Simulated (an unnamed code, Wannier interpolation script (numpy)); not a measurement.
**Strain and the Hall conductivities of FeCo**

Aim: follow the Hall conductivities of FeCo as the cell is strained.

Program: the unnamed code. Level of theory: PBE, plane waves, spinors with spin–orbit coupling; Wannier interpolation. Results are calculated unless marked as measured.

### Step 1. The starting structure

It takes space group Pm-3m (No. 221, cubic). Conventional cell: a = 2.857 Å, b = 2.857 Å, c = 2.857 Å, α = 90.00°, β = 90.00°, γ = 90.00°. Nearest to Fe lie 8 Co at 2.47 Å. Nearest to Co lie 8 Fe at 2.47 Å. Farther neighbours are not listed.

The cell is taken from the Crystallography Open Database. 

### Step 2. The state with spin–orbit coupling, the unnamed code

Without spin–orbit coupling the anomalous Hall conductivity of a collinear magnet vanishes, so the run uses two-component states. It also sets the energy scale for the windows of the Wannier step. With the coupling on, the direction of the moments lowers the symmetry and decides which components may be finite. A path through the zone is solved too, as a test for the model.

Starting order: parallel moments, majority spin along (0.00, 0.00, 1.00).

The input, input.yaml:

```yaml
crystal:
  lattice:
    - [2.857, 0.0, 0.0]
    - [0.0, 2.857, 0.0]
    - [0.0, 0.0, 2.857]
  atoms:
    - { symbol: Fe, position: [0.5, 0.5, 0.5], spin: 2.8, spin_axis: [0.0, 0.0, 1.0] }
    - { symbol: Co, position: [0.0, 0.0, 0.0], spin: 2.0, spin_axis: [0.0, 0.0, 1.0] }
kpoints:
  mp_grid: { grid: [7, 7, 7] }
  band_path:
    path:
      - [0.0, 0.0, 0.0]
      - [0.0, 0.5, 0.0]
      - [0.5, 0.5, 0.0]
      - [0.0, 0.0, 0.0]
      - [0.5, 0.5, 0.5]
      - [0.0, 0.5, 0.0]
    npoints: 15
scf:
  occupations: { method: fermi_dirac, width: 0.05 }
  n_extra_bands: 21
  max_iter: 120
hamiltonian:
  xc: pbe
  pseudopotentials: { kind: nc_fr }
magnetization:
  noncollinear: true
  spin_orbit: true
basis:
  ecutwfc: 1040.0
output:
  write_bands: true
  eigenvalues: true
checkpoint:
  write: ck
```

Run with:

```bash
dft run input.yaml --threads 2 --pin off --max-ram 5120MiB --backend cpu --events-out ev --progress --plain --runs-dir out
```

Numbers of over 12 decimals in the logs are rounded to 6 here.

The log of the run:

```text
Warning: basis.ecutwfc = 1040 eV is below the records' recommended 1306.14654 eV, and the density's cutoff is lower with it unless basis.ecutrho_ratio is high enough to keep the records' density cutoff: compare with a run at a higher cutoff
scf.n_extra_bands = 21 over 33 filled bands (N_el = 33.0): the run solves 54 bands
Engine: dft, aarch64-unknown-linux-gnu
Pseudopotentials: kind: nc_fr
[...]
k-point 0: bands = [... 29 lower, 17.2870, 17.3093, 17.3534, 17.3901, 19.2340, 19.2350, 19.9299, 19.9685, ... 17 higher]
  k-point 1: bands = [... 29 lower, 17.2089, 17.2261, 17.2813, 17.3656, 19.0214, 19.3123, 19.5325, 19.6081, ... 17 higher]
  k-point 2: bands = [... 29 lower, 16.9269, 17.1886, 17.2546, 17.6442, 18.4173, 18.7717, 18.8447, 19.4824, ... 17 higher]
  k-point 39: bands = [... 29 lower, 16.3920, 16.4368, 16.4493, 19.0240, 19.0264, 19.9044, 19.9066, 22.7021, ... 17 higher]
[key lines of the parts left out:]
SCF converged after 17 iterations
Magnetization: |M| = 4.5521 μB,  M = (+0.0000, -0.0000, +4.5521) μB
Free energy (F): -7574.040079 eV
Fermi energy:    18.413932 eV
```

Elapsed: 46 s, on 2 threads of Arm Neoverse V2, shared host; peak memory 0.55 GiB; 92 s of CPU time.

Read from the output:

* Fermi energy: 18.41 eV
* magnetization: 4.552 μB

The run ends ferromagnetic, in the typed pattern.

The cutoff lies under the one recommended for these potentials, to save time; total energies need not be converged at it.

### Step 3. Overlaps and projections

Hall sums need up to millions of k-points, far too many to solve directly. Wannier functions carry the Hamiltonian from a coarse mesh to any point. States in the frozen window are kept exactly on the mesh, and the wide outer window gives the s and p orbitals states to project on.

Trial orbitals: Fe 4s, Fe 4p, Fe 3d, Co 4s, Co 4p and Co 3d (36 spinor functions). The windows are counted from the Fermi energy of the run before: outer to 48.0 eV above it, frozen to 3.0 eV.

input.yaml, the sections that differ from step 2:

```yaml
kpoints:
  mp_grid: { grid: [7, 7, 7] }
checkpoint:
  read: ck
  post_process_only: true
output:
  wannier:
    kmesh: [5, 5, 5]
    projections:
      - { species: Fe, l: s, shell: 4 }
      - { species: Fe, l: p, shell: 4 }
      - { species: Fe, l: d, shell: 3 }
      - { species: Co, l: s, shell: 4 }
      - { species: Co, l: p, shell: 4 }
      - { species: Co, l: d, shell: 3 }
    seedname: w
    disentanglement:
      window: [9.17, 66.41]
      frozen_window: [9.17, 21.41]
      conv_tol: 1.0e-07
      mix: 1.0
    minimise: true
    conv_tol: 1.0e-05
    max_iter: 1500
    write_tb: true
    ahc: { kmesh: [15, 15, 15], sigma_tolerance_s_per_cm: 10.0 }
# crystal, scf, hamiltonian, magnetization, basis: as in step 2
```

The log of the run:

```text
[...]
Fe: the file doesn't list 4p, so it is added from the neutral free atom
Co: the file doesn't list 4p, so it is added from the neutral free atom
[...]
Crystal: 2 atoms, lattice volume = 23.320 Å³
Basis set: ecut = 1040 eV, 1791 PW (Γ)
Bands: 54, of which v1, the nominal top of the filled ones, is band 33 counted from 1 (32 counted from 0)
Symmetry: 8 space group operations + 8 with time reversal
[...]
k-point 2: bands = [... 29 lower, 16.9269, 17.1886, 17.2546, 17.6442, 18.4173, 18.7717, 18.8447, 19.4824, ... 17 higher]
  k-point 39: bands = [... 29 lower, 16.3920, 16.4368, 16.4493, 19.0240, 19.0264, 19.9044, 19.9066, 22.7021, ... 17 higher]
Wannier search: line search 1 of at most 1500: gauge-dependent spread (as the search counts it) 12.6180165 Å², largest recent change 5.2e0 Å² and fall left 2.8e-2 Å² against conv_tol 1.0e-5 Å², 0 stops escaped
[key lines of the parts left out:]
Magnetization: |M| = 4.5521 μB,  M = (-0.0000, -0.0000, +4.5521) μB
Free energy (F): -7574.040079 eV
Fermi energy:    18.413932 eV
```

Wall time 2.7 min (2 threads); peak memory 1.4 GiB.

This step gave:

| Item | Value |
| --- | --- |
| gauge-invariant spread | 20.05 Å² |
| total spread | 24.80 Å² |
| line searches of the spread | 30 |
| subspace iterations | 45 |
| mean miss of frozen states between mesh points | 0.004687 eV |

The run warns that some states missed the solver's threshold; the test on the path below shows whether that reached the model.

### Step 4. Interpolation on dense meshes

Now the model is summed over the zone. Several meshes show the convergence; the finer ones use the symmetry of the state to skip equivalent points.

A script picks the subspace from the projections, lowers the spread by a short descent, and takes spin and orbital operators from the orthonormalised projections. Pairs of states closer than 0.02 eV are damped in the spin and orbital sums (the key broadening serves the optics alone). Meshes are rounded to multiples of the Wannier mesh, and the results are averaged over the point group, which imposes its zeros and equalities. The tops of the windows are set anew from the energies on the Wannier mesh. Vectors are given as (σ_yz, σ_zx, σ_xy). The axis is that of the majority spin, which the programs print as a positive magnetization (up less down electrons); the magnetic moment of electrons points against their spin, so papers that count along it give the other sign.

The input, berry.in:

```
seed = w
model = projections
fermi_energy = 18.41393
temperature = 100
threads = 2
electrons = 17
moments = 0.000 -0.000 2.747  -0.000 -0.000 1.787
meshes = 15 15 15  35 35 35  55 55 55
reduce_mesh = true
outer_window = 9.17 66.16
frozen_window = 9.17 21.41
subspace_iterations = 15
spread_steps = 150
start = atomic
broadening = 0.1
plane = -0.5 -0.0 -0.5  1 0 0  0 0 1
plane_points = 61
node_window = 0.2
node_mesh = 14
tight_binding_limit = true
bands_file = bands.tsv
path = 0 0 0  0 0.5 0  0.5 0.5 0  0 0 0  0.5 0.5 0.5  0 0.5 0
check_window = 1.5
```

Run with:

```bash
python berry.py berry.in
```

The log of the run:

```text
Wannier interpolation of Berry-phase quantities

 bands 88, functions 36, k-points 125 (5 5 5), neighbours 6
 states in the outer window: 64 to 71; frozen: 20 to 24
 subspace: Omega_I = 20.1129 A^2 after 15 iterations; least singular value of the projections 7.36e-02; spread descent 47 steps; share on the trial orbitals 0.9892
 total spread 32.7266 A^2
   n      centre (A)                     spread (A^2)
   1    1.4285    1.4285    1.4285     1.3127
   2    1.4285    1.4285    1.4285     1.3121
   3    1.4285    1.4285    1.4285     1.4903
   4    1.4285    1.4285    1.4285     1.5492
   5    1.4285    1.4285    1.4285     1.4904
   6    1.4285    1.4285    1.4285     1.5493
[...]
sums are averaged over 16 operations of the point group (8 with time reversal)
 Fermi level of the model for 17 electrons at 100 K: 18.4240 eV (+10 meV from the typed one)

 bands on the path within 1.5 eV of the Fermi level: miss against the run's own, r.m.s. 5.4 meV, largest 39 meV (1187 levels)
 model ready after 15 s

 anomalous Hall conductivity at the Fermi level (S/cm)
   mesh            T = 0: yz          zx          xy    |  T: yz          zx          xy       seconds   points summed
   15   15   15          0.0         0.0      -253.5  |         0.0         0.0      -247.6       4.9      3375
   35   35   35          0.0         0.0      -469.2  |         0.0         0.0      -256.4       6.4      5000
   55   55   55          0.0         0.0      -261.2  |         0.0         0.0      -278.8      20.1     15750
 mesh 15 15 15: spin Hall z:xy x:yz y:zx      28.3    1186.6     688.8; orbital    2126.9    1951.1    1965.7; Nernst   0.000   0.000   0.456
 mesh 35 35 35: spin Hall z:xy x:yz y:zx     -22.4     520.8     648.6; orbital    2119.5    2084.5    2038.9; Nernst   0.000   0.000  -0.621
 mesh 55 55 55: spin Hall z:xy x:yz y:zx      -8.4     472.6     559.5; orbital    2093.1    2051.2    2007.7; Nernst   0.000   0.000  -0.208
 without the off-diagonal position elements, mesh 35 35 35, at T:         0.0         0.0      -252.2
 largest part removed by the averaging on the shifted mesh 15 15 15 (noise of model and mesh): ahc 14, shc 307, ohc 78

 at the Fermi level, T = 100 K: states below 16.998, density of states 1.257 /eV a cell
 anomalous Nernst conductivity yz zx xy (A/(m K)):     0.000     0.000    -0.208
 plasma energies xx yy zz (eV):    6.422    6.422    6.414
 spin moment of the model (muB):    0.000    0.000    4.627
 orbital moment about the atoms (muB):   0.0000   0.0000   0.1406
 spin Hall conductivity ((hbar/e) S/cm); rows current, columns field
   x         0.0        0.0        0.0
             0.0        0.0      472.6
             0.0     -559.5        0.0
   y         0.0        0.0     -472.6
             0.0        0.0        0.0
           559.5        0.0        0.0
   z         0.0       -8.4        0.0
             8.4        0.0        0.0
             0.0        0.0        0.0
 orbital (atom-centred) Hall conductivity ((hbar/e) S/cm); rows current, columns field
   x         0.0        0.0        0.0
             0.0        0.0     2051.2
             0.0    -2007.7        0.0
   y         0.0        0.0    -2051.2
             0.0        0.0        0.0
          2007.7        0.0        0.0
   z         0.0     2093.1        0.0
         -2093.1        0.0        0.0
             0.0        0.0        0.0
[...]
curvature map on 61 x 61 points: largest |Omega| x y z (A^2)       70.6        0.0       43.1

 touching points of neighbouring bands within 0.2 eV: 5 found (5 s; the search isn't exhaustive)
    k (fractional)              lower band  E-EF (eV)  Chern number
   0.3807  -0.0111   0.0000       19      -0.044 line or unresolved
  -0.0111   0.3807   0.0000       19      -0.044 line or unresolved
   0.0000   0.0000   0.4431       20      -0.188 line or unresolved
  -0.0133   0.3697   0.0000       19      -0.003 line or unresolved
   0.3697  -0.0133   0.0000       19      -0.003 line or unresolved

 done after 62 s
```

It took 63 s on 2 threads; peak memory 0.58 GiB; 1.7 min of CPU time.

The model follows the run's bands within 1.5 eV of the Fermi energy to 5.4 meV r.m.s. and 39 meV at worst, inside the 50 and 400 meV that were set as limits.

On the meshes from coarse to fine the Hall conductivity along the spin axis at 100 K reads -248, -256 and -279 S/cm. The last step changes it by about 8 %.

On the meshes from coarse to fine the spin Hall component z:xy at 100 K reads 28, -22 and -8 (hbar/e) S/cm. The value is small, and the last step changes it by about 14.

T = 100 K, mesh [55, 55, 55]. The anomalous Hall conductivity, xy by shift of the Fermi energy, zero at the neutral filling:

shift of the Fermi energy (eV), anomalous Hall conductivity, xy (S/cm) and a bar from the least value:
```
    -1.50        781 ##############################
    -1.40        -29 ##############
    -1.30       -158 ###########
    -1.20       -128 ############
    -1.10       -697 #
    -1.00       -402 ######
    -0.90       -183 ###########
    -0.80        -10 ##############
    -0.65         80 ################
    -0.55       -116 ############
    -0.45       -133 ############
    -0.35       -109 ############
    -0.25       -191 ###########
    -0.15       -215 ##########
    -0.05       -227 ##########
     0.00       -279 #########
     0.05       -323 ########
     0.15       -168 ###########
     0.25        -16 ##############
     0.35       -544 ####
     0.45       -723 
     0.55       -712 
     0.65       -440 ######
     0.80        685 ############################
     0.90        789 ##############################
     1.00       -638 ##
     1.10        -50 #############
     1.20        521 #########################
     1.30         81 ################
     1.40       -109 ############
     1.50       -190 ###########
```

T = 100 K, mesh [55, 55, 55]. Table of spin Hall conductivity, z:xy by shift of the Fermi energy, zero at the neutral filling:

| shift of the Fermi energy (eV) | spin Hall conductivity, z:xy ((hbar/e) S/cm) |
| --- | --- |
| -1.50 | 214 |
| -1.40 | 168 |
| -1.35 | 147 |
| -1.25 | 96.1 |
| -1.20 | 116 |
| -1.10 | 348 |
| -1.00 | 295 |
| -0.95 | 403 |
| -0.85 | 60.3 |
| -0.75 | 28.4 |
| -0.70 | 37.7 |
| -0.60 | 17.1 |
| -0.55 | 35.8 |
| -0.45 | 37.3 |
| -0.35 | 42.1 |
| -0.30 | 41.1 |
| -0.20 | -32.4 |
| -0.10 | 2 |
| -0.05 | -14.3 |
| 0.00 | -8.4 |
| 0.05 | -12.8 |
| 0.10 | 30.2 |
| 0.20 | 185 |
| 0.30 | 103 |
| 0.35 | 3.7 |
| 0.45 | 62.6 |
| 0.55 | 3.9 |
| 0.60 | 99.7 |
| 0.70 | 424 |
| 0.75 | 379 |
| 0.85 | 472 |
| 0.95 | 351 |
| 1.00 | 212 |
| 1.10 | 27.8 |
| 1.20 | 135 |
| 1.25 | 156 |
| 1.35 | 188 |
| 1.40 | 224 |
| 1.50 | 317 |

### Step 5. Self-consistent run, the unnamed code

The cell is changed (axial strain +0.040, counted from the unstrained cell), and the chain is run anew.

Starting order: parallel moments, majority spin along (0.00, 0.00, 1.00).

The cell differs from the one that the last finished run ended in (a 2.857 → 2.802 Å, b 2.857 → 2.802 Å, c 2.857 → 2.971 Å).

input.yaml, the sections that differ from step 3:

```yaml
crystal:
  lattice:
    - [2.80151899, 0.0, 0.0]
    - [0.0, 2.80151899, 0.0]
    - [0.0, 0.0, 2.97128]
  atoms:
    - { symbol: Fe, position: [0.5, 0.5, 0.5], spin: 2.8, spin_axis: [0.0, 0.0, 1.0] }
    - { symbol: Co, position: [0.0, 0.0, 0.0], spin: 2.0, spin_axis: [0.0, 0.0, 1.0] }
kpoints:
  mp_grid: { grid: [8, 8, 7] }
  band_path:
    path:
      - [0.0, 0.0, 0.0]
      - [0.0, 0.5, 0.0]
      - [0.5, 0.5, 0.0]
      - [0.0, 0.0, 0.0]
      - [0.0, 0.0, 0.5]
      - [0.0, 0.5, 0.5]
    npoints: 15
output:
  write_bands: true
  eigenvalues: true
checkpoint:
  write: ck
# scf, hamiltonian, magnetization, basis: as in step 3
```

Run with:

```bash
dft run input.yaml --threads 2 --pin off --max-ram 5120MiB --backend cpu --events-out ev --progress --plain --runs-dir out
```

The log of the run:

```text
[...]
Crystal: 2 atoms, lattice volume = 23.320 Å³
Basis set: ecut = 1040 eV, 1815 PW (Γ)
Bands: 54, of which v1, the nominal top of the filled ones, is band 33 counted from 1 (32 counted from 0)
Symmetry: 8 space group operations + 8 with time reversal
[...]
k-points: 60 of 448 (time reversal used)
[...]
k-point 0: bands = [... 29 lower, 17.2755, 17.3138, 17.3877, 17.4899, 19.0068, 19.3991, 19.9074, 19.9299, ... 17 higher]
  k-point 1: bands = [... 29 lower, 17.1397, 17.1571, 17.2006, 17.5751, 18.7978, 19.4217, 19.5726, 19.6484, ... 17 higher]
  k-point 2: bands = [... 29 lower, 16.9049, 17.1829, 17.2501, 17.8080, 18.2268, 18.8805, 18.9549, 19.4210, ... 17 higher]
  k-point 59: bands = [... 29 lower, 16.3500, 16.5103, 16.5167, 18.9400, 19.1073, 19.8792, 20.0575, 24.4060, ... 17 higher]
[key lines of the parts left out:]
SCF converged after 22 iterations
Magnetization: |M| = 4.5879 μB,  M = (-0.0000, -0.0000, +4.5879) μB
Free energy (F): -7574.009059 eV
Fermi energy:    18.356583 eV
```

It took 63 s on 2 threads; peak memory 0.59 GiB.

Read from the output:

```yaml
fermi_energy: 18.36 eV
magnetization: 4.588 μB
```

The run ends ferromagnetic, in the typed pattern.

### Step 6. Overlaps and projections

The Wannier step is made anew for this run.

Trial orbitals: Fe 4s, Fe 4p, Fe 3d, Co 4s, Co 4p and Co 3d (36 spinor functions). The windows are counted from the Fermi energy of the run before: outer to 48.0 eV above it, frozen to 3.0 eV.

input.yaml, the sections that differ from step 5:

```yaml
kpoints:
  mp_grid: { grid: [8, 8, 7] }
checkpoint:
  read: ck
  post_process_only: true
output:
  wannier:
    kmesh: [5, 5, 5]
    projections:
      - { species: Fe, l: s, shell: 4 }
      - { species: Fe, l: p, shell: 4 }
      - { species: Fe, l: d, shell: 3 }
      - { species: Co, l: s, shell: 4 }
      - { species: Co, l: p, shell: 4 }
      - { species: Co, l: d, shell: 3 }
    seedname: w
    disentanglement: { window: [9.15, 66.36], frozen_window: [9.15, 21.36] }
# crystal, scf, hamiltonian, magnetization, basis: as in step 5
```

The log of the run:

```text
[...]
Fe: the file doesn't list 4p, so it is added from the neutral free atom
Co: the file doesn't list 4p, so it is added from the neutral free atom
[...]
Crystal: 2 atoms, lattice volume = 23.320 Å³
Basis set: ecut = 1040 eV, 1815 PW (Γ)
Bands: 54, of which v1, the nominal top of the filled ones, is band 33 counted from 1 (32 counted from 0)
Symmetry: 8 space group operations + 8 with time reversal
[...]
--- Band table (eV; the first three rows and the last of 60) ---
  k-point 0: bands = [... 29 lower, 17.2755, 17.3138, 17.3877, 17.4899, 19.0068, 19.3991, 19.9074, 19.9299, ... 17 higher]
  k-point 1: bands = [... 29 lower, 17.1397, 17.1571, 17.2006, 17.5751, 18.7978, 19.4217, 19.5726, 19.6484, ... 17 higher]
  k-point 2: bands = [... 29 lower, 16.9049, 17.1829, 17.2501, 17.8080, 18.2268, 18.8805, 18.9549, 19.4210, ... 17 higher]
  k-point 59: bands = [... 29 lower, 16.3500, 16.5103, 16.5167, 18.9400, 19.1073, 19.8792, 20.0575, 24.4060, ... 17 higher]
[key lines of the parts left out:]
Magnetization: |M| = 4.5879 μB,  M = (-0.0000, -0.0000, +4.5879) μB
Free energy (F): -7574.009059 eV
Fermi energy:    18.356583 eV
```

Run time: 89 s. Hardware: 2 threads; peak memory 1.4 GiB; 2.9 min of CPU time.

The run warns that some states missed the solver's threshold; the test on the path below shows whether that reached the model.

The run wrote the overlaps, projections and energies for the next step.

[end of part 1 of 2]

[Logs and program files are shortened in this print: banners, set-up blocks, solver, clock and traceback lines can be left out without a mark of their own.]

[Logs are printed without paths, hosts, clocks, repeated set-up lines and the standing remarks that a program may print on its own settings, such as how far it seeks lower states.]

[Hosts, paths, dates, database ids (printed as entryN), source tags and the programs' standing remarks are cut or masked in the printed files.]

[Where a cell is said to come from a database of computed structures, the database is the Materials Project.]

[Lattice constants of own cells that a recipe calls measured were typed without a cited source.]
